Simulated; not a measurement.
# AlN (F-43m): phonon inputs changed, part 2 of 3

Wanted: the effect of changed and faulty phonon settings on AlN (F-43m).

DFT LDA, scalar-relativistic, plane waves, PAW.

So far, highest frequency on the path or at a solved wavevector (cm⁻¹): step 3 (the dispersion) 902.

### Step 4. Test: SCF threshold 0.001 eV

The change under test: SCF threshold 0.001 eV. Left out, the threshold of a response run is 1e-10 eV or tighter, since second derivatives need a tighter ground state than energies do; the typed value is looser. Against the base run the input also has a 2×2×2 q mesh, its own field response in place of the typed tensors and a cap on SCF iterations.

File input.yaml:

```yaml
crystal:
  lattice:
    - [0.0, 2.1711276015, 2.1711276015]
    - [2.1711276015, 0.0, 2.1711276015]
    - [2.1711276015, 2.1711276015, 0.0]
  atoms:
    - { symbol: Al, position: [0.0, 0.0, 0.0] }
    - { symbol: "N", position: [0.75, 0.75, 0.75] }
kpoints:
  mp_grid: { grid: [8, 8, 8] }
hamiltonian:
  xc: lda
scf:
  occupations: { method: fixed }
  max_iter: 60
  convergence: { dr2_threshold: 0.001 }
output:
  eigenvalues: true
phonons:
  method: dfpt
  dielectric: true
  rigid_motions: translations
  qmesh: [2, 2, 2]
  temperatures: { t_max: 1000, t_step: 50 }
  qpath:
    path:
      - [[0.0, 0.0, 0.0], [-0.5, -0.5, 0.0], [-0.375, -0.375, 0.25]]
      - [[-0.375, 0.0, 0.375], [0.0, 0.0, 0.0], [0.0, 0.0, 0.5], [-0.5, -0.25, 0.25], [-0.5, -0.5, 0.0]]
    npoints: 10
```

Command:

```
> dft run input.yaml --threads 4 --pin off --max-ram 7168MiB --backend cpu --events-out ev --progress --plain --runs-dir out
```

Numbers of over 12 decimals in the logs are rounded to 6 here.

Output:

```text
[...]
Crystal: 2 atoms, lattice volume = 20.469 Å³
Basis set: ecut = 420 eV, 411 PW (Γ), exchange–correlation on 48×48×48 points (8 copies of the dense FFT grid, shifted against one another)
Bands: 8, of which v1, the nominal top of the filled ones, is band 4 counted from 1 (3 counted from 0)
Symmetry: 24 space group operations
k-points: 95 of 512 (irreducible under 4 space group operations, time reversal used)
[...]
SCF iter   1: F=—  HF=-889.817344 eV  |F-HF|=—  |Δ(HF+E_count)|=         —  Δρ=8.92e-3  dr2=1.84e-2  ethr=1.77e-3  ⟨swp⟩=4.7  Hψ=5077  notcnv=0  defer=11
[...]
SCF iter   6: F=-889.811579 eV  HF=-889.811579 eV  |F-HF|=5.23e-12  |Δ(HF+E_count)|=  6.74e-10  Δρ=4.62e-7  dr2=1.18e-11  ethr=2.93e-11  ⟨swp⟩=7.5  Hψ=5127  notcnv=0
SCF 1 converged in 6 iterations: F = -889.811579 eV  dr2 = 1.18e-11
[...]
Bands: 5, of which v1, the nominal top of the filled ones, is band 4 counted from 1 (3 counted from 0)
k-points: 60 of 512 (irreducible under 6 space group operations, time reversal used)
[...]
Eigensolver: Dense (60 Hₖ)
SCF iter   1: F=—  HF=-889.816870 eV  |F-HF|=—  |Δ(HF+E_count)|=         —  Δρ=7.60e-4  dr2=1.57e-5  ethr=1.00e-1
[...]
SCF iter   4: F=-889.816872 eV  HF=-889.816872 eV  |F-HF|=4.72e-10  |Δ(HF+E_count)|=   4.93e-7  Δρ=1.10e-5  dr2=6.82e-9  ethr=2.38e-8
SCF 1 converged in 4 iterations: F = -889.816872 eV  dr2 = 6.82e-9
[...]
SCF converged after 6 iterations
Free energy (F): -889.811579 eV
[...]
Internal energy: -889.811579 eV  (E = F + TS)
E sigma→0 (E₀):  -889.811579 eV
Fermi energy:    6.862142 eV
[...]
--- Band table (eV; the first three rows and the last of 95) ---
[...]
ASR residual: 1.260e-4 → 0.000e0 eV/Å²; symmetrization residual: 2.447e-8 eV/Å²
  ASR residual per site (eV/Å²): 4.53e-5 1.26e-4
  Γ frequencies (cm⁻¹): 0.00 0.00 0.00 664.15 664.15 664.15
  ε∞ (high-frequency dielectric tensor):
        4.538161     0.000000     0.000000
        0.000000     4.538161     0.000000
        0.000000     0.000000     4.538161
  ε⁰ (static dielectric tensor: ions relaxed, cell fixed):
        8.366106    -0.000000     0.000000
       -0.000000     8.366106     0.000000
        0.000000     0.000000     8.366106
  ε⁰ − ε∞ (ionic part):
        3.827945    -0.000000    -0.000000
       -0.000000     3.827945     0.000000
       -0.000000     0.000000     3.827945
[...]
Born effective charges Z* (e; rows j = field, columns β = displacement):
    site 0:
         2.54481   -0.00000    0.00000
        -0.00000    2.54481    0.00000
        -0.00000    0.00000    2.54481
    site 1:
        -2.54481    0.00000   -0.00000
         0.00000   -2.54481   -0.00000
         0.00000   -0.00000   -2.54481
  Z* charge neutrality: 2.089e-3 e pre-enforcement
  solved inside a basis spanned on kpoints, on 8×8×8 k-points, its susceptibility summed on 12×12×12: ε∞ is read to err by 1.3e-2, Z* by 2.0e-2 e (field_mesh: kpoints solves on kpoints); Z* is corrected for what the basis lacks
  optical modes at Γ without the LO–TO term, one row a degenerate level:
      ω (cm⁻¹)  modes    IR ((D/Å)²/amu)
        664.15      3            48.6120
  optical modes at Γ + LO–TO along q̂ = [1.0000, 0.0000, 0.0000]:
      ω (cm⁻¹)  modes    IR ((D/Å)²/amu)
        664.15      2            32.4080
        901.75      1            16.2040
  optical modes at Γ + LO–TO along q̂ = [0.0000, 1.0000, 0.0000]:
      ω (cm⁻¹)  modes    IR ((D/Å)²/amu)
        664.15      2            32.4080
        901.75      1            16.2040
  optical modes at Γ + LO–TO along q̂ = [0.0000, 0.0000, 1.0000]:
      ω (cm⁻¹)  modes    IR ((D/Å)²/amu)
        664.15      2            32.4080
        901.75      1            16.2040
--- Phonons (arbitrary-q DFPT): 3 irreducible q on the 2×2×2 mesh ---
[...]
interpolated dispersion: 63 rows × 6 modes
[...]
```

The job ended after 11 s (4 threads of Arm Neoverse N1, shared host; peak memory 0.43 GiB; 39 s of CPU time).

Numbers from this step:

```
sum-rule residual before enforcement                       : 1.26e-4 eV/Å²
miss of the charge sum rule                                : 0.002089 e
estimated error of the dielectric tensor                   : 0.01262
estimated error of the Born charges                        : 0.01968 e
mean frequency                                             : 524 cm⁻¹
mean static dielectric constant                            : 8.366
lowest mode on the q mesh (acoustic modes at Γ apart)      : 226.6 cm⁻¹
edges of the widest gap between branches, on path and mesh : 590.9, 654.5 cm⁻¹
```

Frequencies (cm⁻¹) solved at each irreducible wavevector; negative means imaginary. Frequencies by wavevector, by row:

| q in reciprocal lattice units | star | mode 1 | mode 2 | mode 3 | mode 4 | mode 5 | mode 6 |
| --- | --- | --- | --- | --- | --- | --- | --- |
| 0 0 0 | 1 | 0 | 0 | 0 | 664.1 | 664.1 | 664.1 |
| 0 0 -0.5 | 4 | 226.6 | 226.6 | 583.3 | 654.5 | 654.5 | 733.1 |
| 0 -0.5 -0.5 | 3 | 337.9 | 337.9 | 590.9 | 667.8 | 667.8 | 718.5 |

Without the LO-TO term. Patterns of degenerate modes are one choice out of their space. The modes at Γ (shares of kinetic energy by element, %):

| mode | frequency (cm⁻¹) | symmetry | Al % | N % |
| --- | --- | --- | --- | --- |
| 1 | 0.0 | acoustic | 66 | 34 |
| 2 | 0.0 | acoustic | 66 | 34 |
| 3 | 0.0 | acoustic | 66 | 34 |
| 4 | 664.1 | T2 | 34 | 66 |
| 5 | 664.1 | T2 | 34 | 66 |
| 6 | 664.1 | T2 | 34 | 66 |

With SCF threshold 0.001 eV the modes at Γ move by less than 0.1 cm⁻¹. The program converged the ground state far past the typed threshold, as a response run does, so the frequencies hardly move; the sum-rule residuals can still show it.

### Step 5. Test: first element's mass doubled

The change under test: first element's mass doubled. Force constants stay, and frequencies scale with the masses. Against the base run the input also has a 2×2×2 q mesh and no typed dielectric and Born tensors.

input.yaml, as its differences from that of step 4:

```diff
@@ -14,4 +14,2 @@
   occupations: { method: fixed }
-  max_iter: 60
-  convergence: { dr2_threshold: 0.001 }
 output:
@@ -20,4 +18,2 @@
   method: dfpt
-  dielectric: true
-  rigid_motions: translations
   qmesh: [2, 2, 2]
@@ -29 +25,2 @@
     npoints: 10
+  masses: [{ species: Al, mass: 53.963 }]
```

Output:

```text
[...]
Crystal: 2 atoms, lattice volume = 20.469 Å³
Basis set: ecut = 420 eV, 411 PW (Γ), exchange–correlation on 48×48×48 points (8 copies of the dense FFT grid, shifted against one another)
Bands: 8, of which v1, the nominal top of the filled ones, is band 4 counted from 1 (3 counted from 0)
Symmetry: 24 space group operations
k-points: 29 of 512 (time reversal used)
[...]
SCF iter   1: F=—  HF=-889.817345 eV  |F-HF|=—  |Δ(HF+E_count)|=         —  Δρ=8.92e-3  dr2=1.84e-2  ethr=1.77e-3  ⟨swp⟩=4.6  Hψ=1551  notcnv=0  defer=4
[...]
SCF iter   7: F=-889.811579 eV  HF=-889.811579 eV  |F-HF|=2.27e-13  |Δ(HF+E_count)|=  4.77e-12  Δρ=5.00e-8  dr2=3.15e-13  ethr=1.00e-12  ⟨swp⟩=5.1  Hψ=1121  notcnv=0
SCF 1 converged in 7 iterations: F = -889.811579 eV  dr2 = 3.15e-13
[...]
k-points: 95 of 512 (irreducible under 4 space group operations, time reversal used)
[...]
iter 1 solved again at ethr=3.55e-8 eV; its pass at ethr=3.10e-3 eV (dr2=2.84e-6 eV) is discarded
SCF iter   1: F=—  HF=-889.811579 eV  |F-HF|=—  |Δ(HF+E_count)|=         —  Δρ=6.11e-8  dr2=2.99e-13  ethr=3.55e-8  ⟨swp⟩=2.9  Hψ=7168  notcnv=0  defer=96
eigensolver tolerance schedule: the retry pair's looser diagonalisation over-reported the residual by 9511717.50 of it (diagonalisation noise at an unbounded share of the residual, at the tolerance the schedule requests for it); recorded, not acted on — ethr = c·dr2/N_el stays at c = 1.0e-1
[...]
SCF iter   2: F=—  HF=-889.811579 eV  |F-HF|=—  |Δ(HF+E_count)|=   1.74e-7  Δρ=3.68e-8  dr2=4.69e-14  ethr=1.00e-12  ⟨swp⟩=4.1  Hψ=3244  notcnv=0
SCF iter   3: F=-889.811579 eV  HF=-889.811579 eV  |F-HF|=2.27e-13  |Δ(HF+E_count)|=  1.14e-13  Δρ=2.31e-8  dr2=1.72e-14  ethr=1.00e-12  ⟨swp⟩=1.0  Hψ=1900  notcnv=0
SCF 2 converged in 3 iterations: F = -889.811579 eV  dr2 = 1.72e-14
[...]
SCF converged after 7 iterations
Free energy (F): -889.811579 eV
[...]
Internal energy: -889.811579 eV  (E = F + TS)
E sigma→0 (E₀):  -889.811579 eV
Fermi energy:    6.862143 eV
[...]
--- Band table (eV; the first three rows and the last of 29) ---
[...]
ASR residual: 4.599e-5 → 0.000e0 eV/Å²; symmetrization residual: 1.139e-6 eV/Å²
  ASR residual per site (eV/Å²): 2.29e-6 4.60e-5
  Γ frequencies (cm⁻¹): 0.00 0.00 0.00 604.75 604.75 604.75
  Unit cell's response to a homogeneous field, on a k mesh of 8×8×8: 1 representative field direction (Σ response iterations 6)
  ε∞ (high-frequency dielectric tensor):
        4.527797     0.000000     0.000000
       -0.000000     4.527797     0.000000
        0.000000    -0.000000     4.527797
  ε⁰ (static dielectric tensor): not given — the deck does not say what the cell's rigid motions are, and on a molecule in a box or a wire the rigid rotations would enter the sum over the modes at Γ. For a crystal or a slab, whose only rigid motions are the translations, set phonons.rigid_motions: translations.
  Born effective charges Z* (e; rows j = field, columns β = displacement):
    site 0:
         2.54581   -0.00000    0.00000
         0.00000    2.54581   -0.00000
         0.00000   -0.00000    2.54581
    site 1:
        -2.54581    0.00000   -0.00000
        -0.00000   -2.54581    0.00000
        -0.00000    0.00000   -2.54581
  Z* charge neutrality: 1.301e-5 e pre-enforcement
  k-mesh period / interband length: 24.6 Å / 1.54 Å = 15.92 at k = (0.0000, 0.0000, 0.0000), direct gap 4.388 eV — 14 or more, which is no proof of convergence
  optical modes at Γ without the LO–TO term, one row a degenerate level:
      ω (cm⁻¹)  modes    IR ((D/Å)²/amu)
        604.75      3            40.3376
  optical modes at Γ + LO–TO along q̂ = [1.0000, 0.0000, 0.0000]:
      ω (cm⁻¹)  modes    IR ((D/Å)²/amu)
        604.75      2            26.8917
        821.68      1            13.4459
  optical modes at Γ + LO–TO along q̂ = [0.0000, 1.0000, 0.0000]:
      ω (cm⁻¹)  modes    IR ((D/Å)²/amu)
        604.75      2            26.8917
        821.68      1            13.4459
  optical modes at Γ + LO–TO along q̂ = [0.0000, 0.0000, 1.0000]:
      ω (cm⁻¹)  modes    IR ((D/Å)²/amu)
        604.75      2            26.8917
        821.68      1            13.4459
--- Phonons (arbitrary-q DFPT): 3 irreducible q on the 2×2×2 mesh ---
[...]
interpolated dispersion: 63 rows × 6 modes
[...]
```

Run time: 7.6 s. Hardware: 4 threads; peak memory 0.4 GiB; 27 s of CPU time.

This step gave:

```
sum-rule residual before enforcement                       : 4.60e-5 eV/Å²
miss of the charge sum rule                                : 1.30e-5 e
highest frequency on the path or at a solved wavevector    : 821.7 cm⁻¹
mean frequency                                             : 460.3 cm⁻¹
highest optical mode at the zone centre (no LO-TO term)    : 604.8 cm⁻¹
lowest optical zone-centre mode                            : 604.8 cm⁻¹
mean high-frequency dielectric constant                    : 4.528
largest Born charge (third of the trace)                   : 2.546 e
top of the zone-centre spectrum with the field             : 821.7 cm⁻¹
lowest mode on the q mesh (acoustic modes at Γ apart)      : 172.9 cm⁻¹
edges of the widest gap between branches, on path and mesh : 417.8, 604.7 cm⁻¹
```

Frequencies (cm⁻¹) solved at each irreducible wavevector; negative means imaginary. Frequencies by wavevector, by row:

| q in reciprocal lattice units | star | mode 1 | mode 2 | mode 3 | mode 4 | mode 5 | mode 6 |
| --- | --- | --- | --- | --- | --- | --- | --- |
| 0 0 0 | 1 | 0 | 0 | 0 | 604.8 | 604.8 | 604.8 |
| 0 0 -0.5 | 4 | 172.9 | 172.9 | 412.6 | 606.4 | 606.4 | 732.9 |
| 0 -0.5 -0.5 | 3 | 250 | 250 | 417.8 | 638.2 | 638.2 | 718.5 |

With first element's mass doubled the modes at Γ move by up to 59.4 cm⁻¹.

(Continued in part 3 of 3.)

[Logs are printed without paths, hosts, clocks, repeated set-up lines and the standing remarks that a program may print on its own settings, such as how far it seeks lower states.]

[Hosts, paths, dates, database ids (printed as entryN), source tags and the programs' standing remarks are cut or masked in the printed files.]
